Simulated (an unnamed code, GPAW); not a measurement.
# Cost against accuracy in the optics of BaPb2N2 (model structure), part 2 of 2

How far do the settings move the optical read-outs of BaPb2N2 (model structure)? The cell was made here by substitution or stacking, whether or not such a phase is known. The cell is first relaxed with the unnamed code.

GPAW 26.7.0; DFT, revPBE, plane-wave PAW (GPAW data sets), scalar-relativistic, RPA, optical limit.

So far. Step 7 (Local-field cutoff, 130 eV): The Im polarisability per area (base run) has a distinct peak at 6.71 eV.  Step 8 (Broadening, 0.5 eV): The static polarisability goes from 7.19 to 7.05 Å.

**9. Scissors of 1 eV**

A scissors shift moves all empty bands up rigidly, as a cheap stand-in for the quasiparticle correction.

Input file df.py:

```python
from gpaw.response.df import DielectricFunction

df = DielectricFunction('full.gpw', frequencies={'type': 'nonlinear', 'domega0': 0.03, 'omega2': 8},
                        ecut=50,
                        eta=0.2,
                        nbands=53,
                        truncation='2D',
                        eshift=1,
                        txt='df.txt')
for direction in ['x']:
    df.get_polarizability(xc='RPA', direction=direction, filename=f'df_{direction}.csv')
```

Run with:

```console
OMP_NUM_THREADS=1 python df.py
```

This step gave:

```
static polarisability along x : 5.686 Å
```

The sum runs over mesh points 0.14 Å⁻¹ apart with no interpolation, so peaks are partly noise of the mesh and static values carry its error.

The runs together. Table of absorbance of the free sheet by photon energy; read off at these points:

```
photon energy (eV)  base run (%)  scissors of 1 eV (%)
             0.000             0                     0
             0.250        0.0113               0.00449
             0.500        0.0480                0.0184
             0.750         0.121                0.0432
             1.000         0.260                0.0819
             1.250         0.564                 0.140
             1.500          1.39                 0.227
             1.750          2.76                 0.364
             2.000          4.43                 0.599
             2.250          5.09                  1.09
             2.500          9.69                  2.37
             2.750          14.2                  4.35
             3.000          17.7                  6.56
             3.179          19.0                  6.66
             3.250          18.8                  7.25
             3.500          17.7                  13.1
             3.750          16.9                  18.4
             4.000          18.6                  22.2
             4.156          17.9                  23.5
             4.250          17.9                  23.2
             4.500          17.6                  21.7
             4.750          16.0                  20.5
             5.000          14.5                  22.2
             5.250          14.4                  21.3
             5.500          14.6                  20.7
             5.750          16.1                  18.8
             5.969          17.9                  17.1
             6.000          17.8                  17.0
             6.250          15.2                  16.8
             6.500          12.6                  17.0
             6.750          10.8                  18.5
             7.000          9.80                  20.3
             7.250          8.88                  17.3
             7.500          8.78                  14.4
             7.750          8.06                  12.3
             8.000          7.25                  11.2
             8.250          6.79                  10.1
             8.500          7.60                  9.94
             8.750          7.80                  9.11
             9.000          7.57                  8.18
             9.250          7.43                  7.63
             9.500          7.36                  8.48
             9.750          7.12                  8.69
            10.000          6.43                  8.41
```

The static polarisability goes from 7.19 to 5.69 Å.

**10. Coarser mesh, 6×6×1**

A change of the response mesh tests the sum over the zone.

This step: DFT, revPBE, plane-wave PAW (GPAW data sets), scalar-relativistic, bands at fixed density (GPAW 26.7.0).

Input file nscf.py:

```python
from ase.dft.bandgap import bandgap
from gpaw import GPAW, FermiDirac

calc = GPAW('gs.gpw').fixed_density(kpts={'size': (6, 6, 1), 'gamma': True}, nbands=59, convergence={'bands': 53},
                                    occupations=FermiDirac(0.001), txt='nscf.txt')
print('gap (eV)', bandgap(calc, output=None)[0])
print('direct gap (eV)', bandgap(calc, direct=True, output=None)[0])
calc.write('full.gpw', mode='all')
```

Run with:

```console
OMP_NUM_THREADS=1 python nscf.py
```

Read-outs, printed or worked out from the files:

```
gap on the k-mesh : 1.077 eV
```

**11. Dielectric function on the coarser mesh, 6×6×1**

The spectrum is a sum over the zone, so the mesh is the first thing to converge.

This step: DFT, revPBE, plane-wave PAW (GPAW data sets), scalar-relativistic, RPA, optical limit (GPAW 26.7.0).

Edit df.py of step 9 so:

```diff
@@ -7,3 +7,2 @@
                         truncation='2D',
-                        eshift=1,
                         txt='df.txt')
```

Run with:

```console
OMP_NUM_THREADS=1 python df.py
```

Numbers from this step:

- static polarisability along x: 7.838 Å

The sum runs over mesh points 0.32 Å⁻¹ apart with no interpolation, so peaks are partly noise of the mesh; over so small a direct gap single mesh points weigh heavily, so ε∞, n and their changes from run to run can be far off.

The absorbance of the free sheet has structure finer than the step of the table below, so its rows give means over 0.5 eV, whole bins alone (the curve runs from 0 to 10.1 eV). Peaks (eV: height): base run 3.18: 19.0, 5.97: 17.9; dielectric function on the coarser mesh, 6×6×1 2.94: 20.6, 4.33: 18.3, 5.97: 18.6.

The runs together. Table of absorbance of the free sheet by photon energy; means over each step:

```
photon energy (eV)  base run (%)  dielectric function on the coarser mesh, 6×6×1 (%)
               0.5        0.0539                                              0.0730
               1.0         0.287                                               0.444
               1.5          1.50                                                2.87
               2.0          4.13                                                3.90
               2.5          9.64                                                11.9
               3.0          17.3                                                19.3
               3.5          17.6                                                15.0
               4.0          18.1                                                16.8
               4.5          17.3                                                17.5
               5.0          14.8                                                15.8
               5.5          14.8                                                15.3
               6.0          17.0                                                17.2
               6.5          12.7                                                12.1
               7.0          9.78                                                9.61
               7.5          8.63                                                8.56
               8.0          7.30                                                7.28
               8.5          7.46                                                7.28
               9.0          7.58                                                8.40
               9.5          7.34                                                7.28
```

The static polarisability goes from 7.19 to 7.84 Å.

**12. The ladder**

Missteps, static runs and runs along another axis are left out of this table.

The runs compared:

```
no.                                             run  static polarisability along x (Å)
  1                        dielectric function, RPA                              7.191
  2                                     fewer bands                              6.780
  3                              broadening, 0.5 eV                              7.050
  4                                scissors of 1 eV                              5.686
  5  dielectric function on the coarser mesh, 6×6×1                              7.838
```

**13. Results**

| Item | Value |
| --- | --- |
| static polarisability along x | 7.19 Å |

In words: The static polarisability moves most in “scissors of 1 eV” (-21 %), “dielectric function on the coarser mesh, 6×6×1” (+9 %) and “fewer bands” (-6 %). On the mesh the gap is 1.08 eV and the least direct gap 1.08 eV. Across the runs of step 12 the static polarisability along x runs from 5.69 Å (scissors of 1 eV) to 7.84 Å (dielectric function on the coarser mesh, 6×6×1). Excitons and phonon-assisted transitions are missing; revPBE gaps are as a rule too small, which pulls the onset down and the polarisability up, while the missing spin-orbit coupling works the other way with such heavy atoms. Spin-orbit coupling is left out although heavy atoms are present. The curves end at 10 eV, about where the summed bands run out. GPAW gives the polarisability directly, with the Coulomb interaction cut off across the sheet. The mesh misses the corner K of the hexagonal zone, so gaps read from it can be too wide where band edges lie there. In the base run the sum runs over mesh points 0.14 Å⁻¹ apart with no interpolation, so peaks are partly noise of the mesh; over so small a direct gap single mesh points weigh heavily, so ε∞, n and their changes from run to run can be far off.

[Machine, clock and banner lines and Python warnings are left out of the logs.]

[Logs are printed without paths, hosts, clocks, repeated set-up lines and the standing remarks that a program may print on its own settings, such as how far it seeks lower states.]

[Hosts, paths, dates, database ids (printed as entryN), source tags and the programs' standing remarks are cut or masked in the printed files.]
